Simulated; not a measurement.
# Phonons of ScAg (Pm-3m) against volume

Aim: how the phonons of ScAg (Pm-3m) shift with volume, and the thermal expansion that follows.

Main program and level: unnamed code; DFT PBEsol, scalar-relativistic, plane waves, PAW; PAW set soft_1.

This is a report of a sequence of runs, with most program output left out.

### 1. The structure

The structure is cubic, space group Pm-3m (No. 221). Conventional cell: a = 3.382 Å, b = 3.382 Å, c = 3.382 Å, α = 90.00°, β = 90.00°, γ = 90.00°. Sc has 8 Ag at 2.93 Å nearest. Nearest to Ag lie 8 Sc at 2.93 Å. Farther neighbours are not listed.

### 2. Response at finite wavevector

The cell comes from relaxations at this level that are not shown. Stability and thermal properties need the whole zone. Linear response on a 4×4×4 q mesh gives force constants as far as a supercell of that size would.

The input, input.yaml:

```yaml
crystal:
  lattice:
    - [3.3817753317, 0.0, 0.0]
    - [0.0, 3.3817753317, 0.0]
    - [0.0, 0.0, 3.3817753317]
  atoms:
    - { symbol: Sc, position: [0.5, 0.5, 0.5] }
    - { symbol: Ag, position: [0.0, 0.0, 0.0] }
kpoints:
  mp_grid: { grid: [12, 12, 12] }
hamiltonian:
  xc: pbesol
  pseudopotentials: { kind: paw, paw: { folder: soft_1 }, xc_functional: pbe }
scf:
  occupations: { method: methfessel_paxton, width: 0.2 }
output:
  eigenvalues: true
phonons:
  method: dfpt
  qmesh: [4, 4, 4]
  temperatures: { t_max: 1000, t_step: 50 }
  qpath:
    path:
      - [[0.0, 0.0, 0.0], [0.0, 0.5, 0.0], [0.5, 0.5, 0.0], [0.0, 0.0, 0.0], [0.5, 0.5, 0.5], [0.0, 0.5, 0.0]]
      - [[0.5, 0.5, 0.5], [0.5, 0.5, 0.0]]
    npoints: 10
```

The run is started by

```console
> dft run input.yaml --threads 4 --pin off --max-ram 10240MiB --backend cpu --events-out ev --progress --plain --runs-dir out
```

Elapsed: 4.2 min, on 4 threads of Arm Neoverse V2, shared host; peak memory 1.9 GiB.

Numbers from this step:

```yaml
volume_per_atom: 19.34 Å³
gap_on_the_k_mesh: 0 eV
sum_rule_residual_before_enforcement: 9.50e-6 eV/Å²
lowest_frequency_on_the_path: 0 cm⁻¹
point_group: m-3m
highest_frequency_on_the_path_or_at_a_solved_wavevector: 227.1 cm⁻¹
mean_frequency: 126.3 cm⁻¹
debye_temperature_second_moment: 261 K
logarithmic_mean_frequency: 110.2 cm⁻¹
highest_optical_mode_at_the_zone_centre_no_lo_to_term: 168.2 cm⁻¹
lowest_optical_zone_centre_mode: 168.2 cm⁻¹
lowest_mode_on_the_q_mesh_acoustic_modes_at_gamma_apart: 27.29 cm⁻¹
zero_point_energy_per_atom: 23.49 meV
heat_capacity_at_300_k: 24.04 J/(mol atoms K)
vibrational_entropy_at_300_k: 41.30 J/(mol atoms K)
edges_of_the_widest_gap_between_branches_on_path_and_mesh: 93.2, 122 cm⁻¹
```

Frequencies (cm⁻¹) solved at each irreducible wavevector; negative means imaginary. Frequencies by wavevector, by row:

```csv
q in reciprocal lattice units,star,mode 1,mode 2,mode 3,mode 4,mode 5,mode 6
0 0 0,1,0,0,0,168.2,168.2,168.2
0 0 0.25,6,63.6,63.6,81.2,161.8,161.8,196.6
0 0 -0.5,3,90.3,92.2,92.2,148.9,148.9,227.1
0 0.25 0.25,12,44.2,76.3,92.4,148.6,184.9,195.9
0 0.25 -0.5,12,55.8,71.4,90.1,136.4,188.1,220.4
0 -0.5 -0.5,3,27.3,27.3,86.6,122,209.2,209.2
0.25 0.25 0.25,8,69.9,69.9,78.5,183.2,183.2,185.7
0.25 0.25 -0.5,12,47.2,68.8,87,178,183.2,214.4
0.25 -0.5 -0.5,6,54.9,54.9,83,168.5,212.1,212.1
-0.5 -0.5 -0.5,1,69.1,69.1,69.1,209.2,209.2,209.2
```

Symmetry leaves 10 wavevectors to solve. The lowest mode among them, the acoustic zeros apart, lies at q = (0, -0.5, -0.5) and is real, 27.3 cm⁻¹.

### 3. Relaxing at another volume, volume ratio 0.97

The volume is scaled by 0.97 and held; symmetry leaves nothing to relax, so this is a single point. The modes can then be followed against volume.

input.yaml, the sections that differ from step 2:

```yaml
crystal:
  lattice:
    - [3.3476136493, 0.0, 0.0]
    - [0.0, 3.3476136493, 0.0]
    - [0.0, 0.0, 3.3476136493]
  atoms:
    - { symbol: Sc, position: [0.5, 0.5, 0.5] }
    - { symbol: Ag, position: [0.0, 0.0, 0.0] }
output:
  forces: true
  stress: true
  eigenvalues: true
# kpoints, hamiltonian, scf: as in step 2
# phonons: removed
```

The job ended after 0.86 s (4 threads; peak memory 0.36 GiB; 2.8 s of CPU time).

This step gave:

```
pressure        : 3.021 GPa
volume per atom : 18.76 Å³
```

The run ends at a pressure of 3.02 GPa.

### 4. Phonons at the other volume, volume ratio 0.97

The phonons are repeated at this volume on the same k and q meshes.

input.yaml: that of step 3 with these lines changed.

```diff
@@ -16,4 +16,11 @@
 output:
-  forces: true
-  stress: true
   eigenvalues: true
+phonons:
+  method: dfpt
+  qmesh: [4, 4, 4]
+  temperatures: { t_max: 1000, t_step: 50 }
+  qpath:
+    path:
+      - [[0.0, 0.0, 0.0], [0.0, 0.5, 0.0], [0.5, 0.5, 0.0], [0.0, 0.0, 0.0], [0.5, 0.5, 0.5], [0.0, 0.5, 0.0]]
+      - [[0.5, 0.5, 0.5], [0.5, 0.5, 0.0]]
+    npoints: 10
```

Wall time 4.1 min (4 threads); peak memory 1.9 GiB.

Numbers from this step:

```yaml
sum_rule_residual_before_enforcement: 1.09e-5 eV/Å²
highest_frequency_on_the_path_or_at_a_solved_wavevector: 238.8 cm⁻¹
mean_frequency: 133.4 cm⁻¹
debye_temperature_second_moment: 275 K
logarithmic_mean_frequency: 116.2 cm⁻¹
highest_optical_mode_at_the_zone_centre_no_lo_to_term: 179.1 cm⁻¹
lowest_optical_zone_centre_mode: 179.1 cm⁻¹
lowest_mode_on_the_q_mesh_acoustic_modes_at_gamma_apart: 25.43 cm⁻¹
zero_point_energy_per_atom: 24.82 meV
heat_capacity_at_300_k: 23.93 J/(mol atoms K)
vibrational_entropy_at_300_k: 40.05 J/(mol atoms K)
edges_of_the_widest_gap_between_branches_on_path_and_mesh: 99.1, 130.4 cm⁻¹
```

Frequencies (cm⁻¹) solved at each irreducible wavevector; negative means imaginary. Frequencies by wavevector, by row:

```csv
q in reciprocal lattice units,star,mode 1,mode 2,mode 3,mode 4,mode 5,mode 6
0 0 0,1,0,0,0,179.1,179.1,179.1
0 0 0.25,6,66.6,66.6,86.1,171.4,171.4,207.6
0 0 -0.5,3,97,97.7,97.7,155.9,155.9,238.8
0 0.25 0.25,12,44.5,80.1,98.1,157.4,196.8,205.8
0 0.25 -0.5,12,58.1,74.7,95.6,144,199,233.2
0 -0.5 -0.5,3,25.4,25.4,92.2,130.4,222.3,222.3
0.25 0.25 0.25,8,73.2,73.2,82.3,193.6,193.6,196.3
0.25 0.25 -0.5,12,49.4,72,93.1,189.3,192,227
0.25 -0.5 -0.5,6,59.3,59.3,89.2,177.2,224,224
-0.5 -0.5 -0.5,1,76.2,76.2,76.2,219.9,219.9,219.9
```

The highest optical mode at the zone centre (no LO-TO term) is 179.1 cm⁻¹, +10.9 cm⁻¹ against the base run.

### 5. Relaxing at another volume, volume ratio 1.03

The volume is scaled by 1.03 and held; symmetry leaves nothing to relax, so this is a single point. The modes can then be followed against volume.

input.yaml, the sections that differ from step 4:

```yaml
crystal:
  lattice:
    - [3.4152604334, 0.0, 0.0]
    - [0.0, 3.4152604334, 0.0]
    - [0.0, 0.0, 3.4152604334]
  atoms:
    - { symbol: Sc, position: [0.5, 0.5, 0.5] }
    - { symbol: Ag, position: [0.0, 0.0, 0.0] }
output:
  forces: true
  stress: true
  eigenvalues: true
# kpoints, hamiltonian, scf: as in step 4
# phonons: removed
```

Wall time 1.1 s (4 threads); peak memory 0.37 GiB.

This step gave:

| Quantity | Value |
| --- | --- |
| pressure | -2.559 GPa |
| volume per atom | 19.92 Å³ |

The run ends at a pressure of -2.56 GPa.

### 6. Phonons at the other volume, volume ratio 1.03

input.yaml: that of step 5 with these lines changed.

```diff
@@ -16,4 +16,11 @@
 output:
-  forces: true
-  stress: true
   eigenvalues: true
+phonons:
+  method: dfpt
+  qmesh: [4, 4, 4]
+  temperatures: { t_max: 1000, t_step: 50 }
+  qpath:
+    path:
+      - [[0.0, 0.0, 0.0], [0.0, 0.5, 0.0], [0.5, 0.5, 0.0], [0.0, 0.0, 0.0], [0.5, 0.5, 0.5], [0.0, 0.5, 0.0]]
+      - [[0.5, 0.5, 0.5], [0.5, 0.5, 0.0]]
+    npoints: 10
```

Run time: 4.2 min. Hardware: 4 threads; peak memory 2 GiB.

This step gave:

```yaml
sum_rule_residual_before_enforcement: 3.72e-5 eV/Å²
highest_frequency_on_the_path_or_at_a_solved_wavevector: 215.7 cm⁻¹
mean_frequency: 119.5 cm⁻¹
debye_temperature_second_moment: 246 K
logarithmic_mean_frequency: 104.4 cm⁻¹
highest_optical_mode_at_the_zone_centre_no_lo_to_term: 157.9 cm⁻¹
lowest_optical_zone_centre_mode: 157.9 cm⁻¹
lowest_mode_on_the_q_mesh_acoustic_modes_at_gamma_apart: 27.91 cm⁻¹
zero_point_energy_per_atom: 22.22 meV
heat_capacity_at_300_k: 24.13 J/(mol atoms K)
vibrational_entropy_at_300_k: 42.62 J/(mol atoms K)
edges_of_the_widest_gap_between_branches_on_path_and_mesh: 87.6, 114.1 cm⁻¹
```

The highest optical mode at the zone centre (no LO-TO term) is 157.9 cm⁻¹, -10.4 cm⁻¹ against the base run.

### 7. Grüneisen parameters

The Grüneisen parameter of a mode is minus the logarithmic change of its frequency with volume, −d ln ω / d ln V; weighted by heat capacity it gives the expansion.

This step gave:

```yaml
bulk_modulus: 93 GPa
```

The phonon branches at the labelled points (cm⁻¹):

```csv
point,branch 1,branch 2,branch 3,branch 4,branch 5,branch 6
Γ,0,0,0,168,168,168
halfway,64,64,81,162,162,197
X,90,92,92,149,149,227
halfway,56,71,90,136,188,220
M,27,27,87,122,209,209
halfway,44,76,92,149,185,196
Γ,0,0,0,168,168,168
halfway,70,70,78,183,183,186
R,69,69,69,209,209,209
halfway,47,69,87,178,183,214
X,90,92,92,149,149,227
jump to R,69,69,69,209,209,209
halfway,55,55,83,168,212,212
M,27,27,87,122,209,209
```

The same for volume x 0.97:

```csv
point,branch 1,branch 2,branch 3,branch 4,branch 5,branch 6
Γ,0,0,0,179,179,179
X,97,98,98,156,156,239
M,25,25,92,130,222,222
Γ,0,0,0,179,179,179
R,76,76,76,220,220,220
X,97,98,98,156,156,239
R,76,76,76,220,220,220
M,25,25,92,130,222,222
```

The same for volume x 1.03:

```csv
point,branch 1,branch 2,branch 3,branch 4,branch 5,branch 6
Γ,0,0,0,158,158,158
X,84,87,87,142,142,216
M,28,28,81,114,197,197
Γ,0,0,0,158,158,158
R,62,62,62,199,199,199
X,84,87,87,142,142,216
R,62,62,62,199,199,199
M,28,28,81,114,197,197
```

Mode Grueneisen parameter -dln(w)/dln(V), modes matched by rank; at Γ the acoustic branches take the value of a neighbouring point of the path. Mode grüneisen parameters along the path, in :

```csv
point,branch 1,branch 2,branch 3,branch 4,branch 5,branch 6
Γ,1.41,1.41,1.61,2.10,2.10,2.10
halfway,1.57,1.57,1.97,1.94,1.94,1.85
X,2.42,1.95,1.95,1.53,1.53,1.69
halfway,1.47,1.57,1.98,1.82,1.88,1.89
M,-1.56,-1.56,2.08,2.22,2.03,2.03
halfway,0.26,1.64,2.02,1.92,2.11,1.66
Γ,0.86,1.43,1.78,2.10,2.10,2.10
halfway,1.62,1.62,1.59,1.86,1.86,1.86
R,3.38,3.38,3.38,1.68,1.68,1.68
halfway,1.63,1.55,2.30,2.07,1.58,1.91
X,2.42,1.95,1.95,1.53,1.53,1.69
jump to R,3.38,3.38,3.38,1.68,1.68,1.68
halfway,2.68,2.68,2.43,1.70,1.84,1.84
M,-1.56,-1.56,2.08,2.22,2.03,2.03
```

(dS/dlnV)/C_V. Table of thermodynamic Grueneisen parameter by temperature:

```csv
temperature (K),thermodynamic Grueneisen parameter
50,1.69
100,1.76
150,1.77
200,1.78
250,1.78
300,1.78
350,1.78
400,1.78
450,1.78
500,1.78
550,1.78
600,1.78
650,1.78
700,1.78
750,1.78
800,1.78
850,1.78
900,1.78
950,1.78
1000,1.78
```

Gamma C_V/(B V) at the static volume. Volume expansion against temperature:

```csv
temperature (K),volume expansion (1e-6/K)
50,17.1
100,30.3
150,35.5
200,37.7
250,38.9
300,39.5
350,39.9
400,40.2
450,40.4
500,40.5
550,40.6
600,40.7
650,40.8
700,40.8
750,40.8
800,40.9
850,40.9
900,40.9
950,40.9
1000,40.9
```

### 8. Outcome

| Property | Result |
| --- | --- |
| bulk modulus | 93 GPa |
| thermodynamic Grüneisen parameter at 300 K | 1.781 |
| volume expansion at 300 K, estimated | 39.52 × 10⁻⁶ K⁻¹ |

What this shows: By this estimate the volume grows by 39.5 × 10⁻⁶ per kelvin at 300 K. The highest optical mode at Γ goes from 179 to 158 cm⁻¹ as the cell grows, a Grüneisen parameter of 2.10. Mode parameters on the path run from -1.6 to 3.4, with a median of 1.9. Modes with negative values stiffen as the cell grows and pull against the expansion. Branches are matched by rank, so values near crossings are rough. The expansion is the Grüneisen estimate at the static volume, with the static bulk modulus. With no gap, or one that is small against the smearing, the frequencies hang on the k mesh and the smearing, most of all near Kohn anomalies. The PAW files were made for PBE and serve the other functionals too.

[Logs are printed without paths, hosts, clocks, repeated set-up lines and the standing remarks that a program may print on its own settings, such as how far it seeks lower states.]

[Hosts, paths, dates, database ids (printed as entryN), source tags and the programs' standing remarks are cut or masked in the printed files.]
